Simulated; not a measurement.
# SiC (F-43m): Bi_Si, q = −1, part 2 of 2

Wanted: the geometry of Bi_Si at charge −1 in SiC (F-43m), and the states that it brings. We take a cell of 54 host atoms with 1 Si taken out and 1 Bi put in.

Plane-wave PAW DFT, r2SCAN; relaxation and single points of a defect supercell at fixed charge in a uniform background.

So far: The structure; Relaxing the atoms, r2SCAN.

### Step 3. Single point

Level of this step: plane-wave PAW DFT, r2SCAN; single point of a charged defect supercell on the structure relaxed with r2SCAN; PAW set soft_1.

This run also reports how far each state near the gap is spread.

File qm1.point/input.yaml:

```yaml
crystal:
  checkpoint: "../qm1.relax.run"
  host: checkpoint
total_charge: -1
basis:
  ecutwfc: 500
  xc_grid: 2
hamiltonian:
  xc: r2scan
  pseudopotentials: { kind: paw, paw: { folder: soft_1 } }
kpoints:
  mp_grid: { grid: [2, 2, 2], shift: [0.5, 0.5, 0.5] }
scf:
  occupations: { method: fixed }
  max_iter: 100
output:
  forces: true
  eigenvalues: true
  charged_corrections:
    epsilon: 7.06
    static_epsilon: 10.43
    defect_position: [0.333333, 0.666667, 0.666667]
  eigenstates: { localisation: true }
  populations: true
  band_densities: [{ bands: [v1, v1] }, { bands: [c1, c1] }]
  write_density: true
  write_potential: true
  volumetric_format: npy
checkpoint:
  read: "../qm1.relax.run"
  write: "../qm1.point.run"
  compress: false
  write_wavefunctions: false
  write_every: 100000
```

The run is started by

```console
$ dft run input.yaml --threads 4 --pin off --max-ram 7536MiB --backend cpu --events-out ev --progress --plain --runs-dir out
```

Numbers of over 12 decimals in the logs are rounded to 6 here.

Output:

```text
[...]
Warning: at least one further symmetry operation maps every atom of the structure, as the run holds it, onto an atom to within 4.01e-5 (fractional), and is not used: no operation is sought that the atoms, as the run holds them, miss by more than 2.00e-5, [...]
crystal.checkpoint: the structure is that of <dir>, a `relax` run, at its step 6: its result, under r2scan at a charge of -1 e; 54 atoms read, 0 with a starting moment; crystal.structure_sha256 for this input is
[...]
Crystal: 54 atoms, lattice volume = 558.142 Å³
Basis set: ecut = 500 eV, 14163 PW (Γ), exchange–correlation on 144×144×144 points (8 copies of the dense FFT grid, shifted against one another)
Bands: 168, of which v1, the nominal top of the filled ones, is band 114 counted from 1 (113 counted from 0)
Symmetry: 1 space group operations
[...]
k-points: 4 of 8 (time reversal used)
[...]
SCF iter   1: F=—  HF=-35821.273047 eV  |F-HF|=—  |Δ(HF+E_count)|=         —  Δρ=2.10e-6  dr2=1.98e-8  dr2_τ=6.11e-10  ethr=2.75e-11  ⟨swp⟩=3.0  Hψ=1587  notcnv=0
[...]
SCF iter   2: F=-35821.273047 eV  HF=-35821.273047 eV  |F-HF|=2.78e-9  |Δ(HF+E_count)|=   5.16e-9  Δρ=1.31e-6  dr2=7.96e-9  dr2_τ=1.36e-10  ethr=8.70e-12  ⟨swp⟩=7.0  Hψ=3256  notcnv=0
SCF 1 converged in 2 iterations: F = -35821.273047 eV  dr2 = 7.96e-9
[...]
SCF converged after 2 iterations
Free energy (F): -35821.273047 eV
[...]
Internal energy: -35821.273047 eV  (E = F + TS)
E sigma→0 (E₀):  -35821.273047 eV
Fermi energy:    12.469856 eV
[...]
--- Forces (eV/Å), atoms counted from 1 ---
  atom   1  Si     0.00080200     0.00228536     0.00087499
  atom   2  C     -0.00156500    -0.00169045    -0.00200669
  [... 15 atoms left out ...]
  atom  18  C     -0.00058766     0.00147500     0.00120819
  [... 4 atoms left out ...]
  atom  23  Si     0.00185208    -0.00153040     0.00176131
  [... 6 atoms left out ...]
  atom  30  C      0.00018829     0.00230875     0.00006104
  atom  31  Si     0.00211696     0.00222514    -0.00047035
  [... 2 atoms left out ...]
  atom  34  C      0.00050589     0.00049742     0.00264075
  atom  35  Bi    -0.00222230    -0.00137598     0.00164080
  atom  36  C     -0.00011559    -0.00119262     0.00014148
  [... 10 atoms left out ...]
  atom  47  Si    -0.00118548    -0.00033393     0.00003623
  [... 3 atoms left out ...]
  atom  51  Si     0.00119502    -0.00107069     0.00111185
  [... 1 atom left out ...]
  atom  53  Si    -0.00450159     0.00156175     0.00107490
  [... 1 atom left out ...]
  max |Σ_I F_I| component: 3.81e-3 eV/Å
--- Charged-cell corrections in eV (Makov–Payne, q = -1.000 e, ε = 7.060 of the electrons, 10.430 with the ions) ---
[...]
E_corr1          = +0.357746  (monopole, q²α_M/2εL)
  F Makov-Payne    = n/a  (the rows are of the electrons' constant alone; dft place-levels tells what screens the charge)
[...]
--- Band table (eV) ---
[...]
[... further k-points left out ...]
--- Löwdin populations: 54 sites ---
  site symbol       q [e]
     0     Si      2.9744
     1      C      4.9858
  [... 15 atoms left out ...]
    17      C      4.9695
  [... 4 atoms left out ...]
    22     Si      2.9714
  [... 6 atoms left out ...]
    29      C      4.9694
    30     Si      2.9714
  [... 2 atoms left out ...]
    33      C      4.9694
    34     Bi     13.6389
    35      C      4.9715
  [... 10 atoms left out ...]
    46     Si      2.9701
  [... 3 atoms left out ...]
    50     Si      2.9701
  [... 1 atom left out ...]
    52     Si      2.9714
  [... 1 atom left out ...]
  spilling = 0.010843 (of n_electrons = 228.000000)
--- Band densities, each state counted as filled ---
  window                                       electrons  max residual (eV)  cut levels
  bands: [v1, v1]                               2.000000             2.1e-9           0
  bands: [c1, c1]                               2.000000             2.0e-5           1
```

Elapsed: 42 s, on 4 threads of Arm Neoverse N1, shared host; peak memory 2.5 GiB.

From eigenstates.tsv, first k-point; energies on the run's zero. The participation number counts the atoms that a state is spread over, of 54; bands count from 0.

```tsv
spin	band	energy (eV)	occupation	participation	largest share on	share
both	108	9.059	2.00	41.9	C36	0.04
both	109	9.227	2.00	32.6	C18	0.07
both	110	9.227	2.00	32.6	C34	0.07
both	111	9.721	2.00	38.8	C42	0.05
both	112	9.721	2.00	38.8	C20	0.05
both	113	12.470	2.00	46.2	Bi35	0.05
both	114	12.669	0.00	50.2	Si9	0.03
both	115	12.670	0.00	50.2	Si9	0.03
both	116	12.944	0.00	22.5	Bi35	0.12
both	117	13.414	0.00	50.5	Si31	0.03
both	118	13.414	0.00	50.5	Si23	0.03
```

Under r2SCAN at the first k-point of a 2×2×2 shifted mesh, the highest filled state is spread over 46 of 54 atoms, and the lowest empty one, 0.20 eV above it, is spread over 50 of 54 atoms.

Löwdin populations of the atoms near the centre, and their excess over far atoms of the same element, which can also hold differences between inequivalent host sites (the log counts sites from 0):

```tsv
atom	distance from the centre (Å)	electrons	excess
Bi35	0.03	13.639	-
C36	2.10	4.971	-0.020
C34	2.13	4.969	-0.022
C30	2.14	4.969	-0.022
C18	2.14	4.969	-0.022
Si53	3.12	2.971	0.000
Si23	3.13	2.971	0.000
Si31	3.13	2.971	0.000
```

Smooth density of the highest filled band in the ac plane at fractional y = 0.667, through the centre, with atoms of Si and Bi within 0.45 Å of it.

Ten steps, logarithmic in the rise over the least value, from '_' (0.08 × 1e-2 Å⁻³) to '@' (1.56 × 1e-2 Å⁻³), each cell a mean:
```
--**########%%%%**--++******######++--**##########**
==**##%%%%%%%%%%%%++==****########**==++##########**
==++####%%%%%%%%##**--==****######**++++**######****
++**############**++====++****##****++++++********++
++**%%%%**++****++++++**++++********++++++++******++
==++####++--****--..==****====++**++==========++**++
----++++++++##%%%%++::==++++========--==++++++======
::==******######%%%%++::++******++----**########**==
--++##%%%%@@@@%%##%%%%==++####%%%%++==##%%%%%%%%%%##
**==##%%@@@@@@@@%%##%%****##%%%%%%##==**%%%%%%%%@@%%
**--++##%%@@@@@@%%##++==**##%%%%%%##++==##%%%%%%%%%%
**====**##%%@@@@%%**==++**##%%%%####++==++##########
++====++**##%%%%##++**########%%%%##++==++****####**
==--======++##%%##++++##%%######%%**==--==++==++****
::..--====--==++++==--******++****++::::==++==----==
::::==++******++--::--==++++++====::::++********++--
----****####%%%%**--==++++++******====##%%########**
++--++####%%%%@@%%++==********####**==##%%%%%%%%%%##
**--==**##%%%%%%%%**==++****######**++++##%%%%%%%%##
**====**##%%%%%%%%**====****######**++++**%%%%%%%%##
**++++++**##%%%%%%**++==++****####**++++**##%%%%%%##
++--======++##%%##**==++++++++******++++++++**##%%##
--__--========++++==--++++++++========++++++====++++
..==**********++--::==++********==::--++********++--
```
Columns run along a (9.2 Å), rows up along c (9.2 Å). Atoms in or near the plane, at fractional coordinates: Si at (0.99, 0.01), Si at (0.00, 0.33), Si at (0.99, 0.67), Si at (0.33, 0.01), Si at (0.33, 0.33), Bi at (0.33, 0.67), Si at (0.67, 0.00), Si at (0.67, 0.33), Si at (0.67, 0.67).

Smooth density of the lowest empty band in the ac plane at fractional y = 0.667, through the centre, with atoms of Si and Bi within 0.45 Å of it.

Ten steps, logarithmic in the rise over the least value, from '_' (0.09 × 1e-2 Å⁻³) to '@' (2.03 × 1e-2 Å⁻³), each cell a mean:
```
..++########****==::++******++++==..::++**********==
----**########****====**####****++==__==************
++::==**########****++==**####****==..::++**********
**======++##%%##**##%%##++**####**++::--++++********
++++**++==##%%@@##**@@@@%%++**##**++----************
====****==++%%@@@@####@@@@##==****++====**##********
--++####++__**##%%%%####%%%%++--======**####**++++==
--##%%%%**__**%%##**@@%%******++--::++##%%####**++::
::**%%%%##++==@@@@**%%@@%%********--==%%%%%%####**==
--==##%%%%##==++%%####@@@@%%####**++--**%%%%%%####**
==::==**######++::--==##%%%%######**==--**########**
++==----++##%%##**++----++**######**++====++**####**
++++**++--**##%%%%####**++==**####******++==++******
++++****==--**%%%%%%##****====**##**++++**++====****
==--++++++::::**##**++++++==::--++++====++++==----==
::--++++++++==------==++++**++==::::::++****++==--::
::==**********++==::++**********++----**####****++==
----++**########**==++************==::++########**++
++--==++**########**++************++--==**########**
++++====**##%%%%####**************++++++++**######**
**++++++==**%%%%%%######**++++************++**######
++==++**====**%%%%##**++++====++********##**==++####
====++**++--::++****++----::__::====++******==--==++
..++******++++--::--==++====--::__..--++**++++==--..
```
Columns run along a (9.2 Å), rows up along c (9.2 Å). Atoms in or near the plane, at fractional coordinates: Si at (0.99, 0.01), Si at (0.00, 0.33), Si at (0.99, 0.67), Si at (0.33, 0.01), Si at (0.33, 0.33), Bi at (0.33, 0.67), Si at (0.67, 0.00), Si at (0.67, 0.33), Si at (0.67, 0.67).

Electrostatic potential energy in the ac plane at fractional y = 0.667, through the centre, with atoms of Si and Bi within 0.45 Å of it. With pseudopotentials it is smooth inside the atoms' cores, unlike the true potential.

Values in eV, 13 rows by 16 columns, each cell a mean:
```
-19 -13   8  10  -4 -17 -20   3  11   2 -15 -20  -7  10   8 -12
  4   4   9  10   9   6   2   7  11  11   8   1   5  11  11  10
  6   2   7   2  -6   1   5   2   8   5   4   5  -2   7   6   4
-14   3   7 -10 -26 -26 -12   5   6 -13 -19 -11   2   5  -9 -20
-13 -13   8   2 -23 -27 -26  -4   9  -3 -15 -16  -8   9   1 -17
 -8  -3   9  11   3 -14 -19  -4   9  10   2  -9  -1  10  11   4
  8   2   7  10   8   8   5   6   9   9   9   6   2   9   9   8
 -8   1   1   3 -15 -10   3   2   6  -8 -15  -3  -1   4  -4 -17
-10 -10   9   5 -18  -7 -16   5   8  -9 -12 -15  -3   9  -1 -17
-16 -12   8  11   1 -15 -18   3  11   8  -9 -18  -8   9  10  -3
  8   4   9  11  10   8   4   7  11  11  10   5   4  10  10  10
  1  -1   1   4  -9  -4   1  -2   6  -3  -5   3  -3   4  -2 -10
-14  -3   8   3 -20 -10 -12   6   7 -15 -13 -15   3   8  -7 -16
```
Columns run along a (9.2 Å; values clipped at the 3rd and 97th percentile), rows up along c (9.2 Å). Atoms in or near the plane, at fractional coordinates: Si at (0.99, 0.01), Si at (0.00, 0.33), Si at (0.99, 0.67), Si at (0.33, 0.01), Si at (0.33, 0.33), Bi at (0.33, 0.67), Si at (0.67, 0.00), Si at (0.67, 0.33), Si at (0.67, 0.67).

From the caveats of place-levels on the r2SCAN run of this state at a 2×2×2 shifted mesh, each cut to its opening words:

- charge −1: it parts from the run at its places by a charge that spreads by about 3.2 Å along one vector (1.3 Å or more is wide), by its potential at epsilon 7.06, taken [...]
- charge −1: a band-filling correction moves a carrier to the host's band edge, which changes its energy by -0.937 eV
- charge −1: its alignment with the host at atomic sites is doubtful: the mean over the far sites moves by +0.0610 eV from their farther parts to their nearer, more than [...]

### Step 4. Summary of results

```yaml
charge: −1
total_moment: none, the run has no spin polarisation
energy_gained_in_the_first_finished_relaxation_of_this_state_as_set_up: 5.27 eV, from the randomly displaced start
largest_displacement_from_the_ideal_sites: 0.25 Å
neighbours_of_bi35: C 2.13, C 2.13, C 2.13, C 2.13, Si 3.11, Si 3.11, Si 3.11, Si 3.14, Si 3.14, Si 3.14, Si 3.14, Si 3.14, Si 3.14, Si 3.15 Å
move_of_bi35_off_its_site: 0.03 Å
highest_filled_state_at_the_first_k_point: spread over 46 of 54 atoms
lowest_empty_state_at_the_first_k_point: 0.20 eV above it, spread over 50 of 54 atoms
```

**Reading.** At charge −1 the cell relaxes by 5.27 eV from its start (a figure that depends in part on that start) in its first finished relaxation; after the last one (r2SCAN) atoms stand up to 0.25 Å from the ideal sites; at the first k-point the highest filled state is spread over 46 of 54 atoms and the lowest empty one lies 0.20 eV above it. place-levels (r2SCAN) holds charge −1 at 0 μB (lowest) and 2 μB (0.79 eV over the lowest), and puts (0/−1) at 1.75 eV (with band filling) (no change of the lowest state) above the valence top, with a gap of 1.71 eV. The energy fell by 5.265 eV from the randomly displaced start; against the sites as typed, C18 ends farthest off, by 0.25 Å, once the mean shift is taken out. Against a neutral run at the same places, place-levels reads the difference in charge as wide (3.21 Å where it is widest against the cell, wide from 1.31 Å); the carrier so read can be that of either run. Under r2SCAN at a 2×2×2 shifted mesh, the place-levels run that reads this state adds a band-filling term of -0.94 eV, which it does where it finds carriers beyond a band edge of the host. What this leaves open: r2SCAN makes the gap too small and tends to spread out bound carriers; spin–orbit coupling, which can matter with heavy atoms, is left out.

[Logs are printed without paths, hosts, clocks, repeated set-up lines and the standing remarks that a program may print on its own settings, such as how far it seeks lower states.]

[Hosts, paths, dates, database ids (printed as entryN), source tags and the programs' standing remarks are cut or masked in the printed files.]

[A defect's name tells the site on which it was built; relaxed atoms can leave that site.]

[For some hosts the program warned that the k-mesh of the response run may be too coarse for force constants and the static dielectric constant; such warnings are not shown here.]
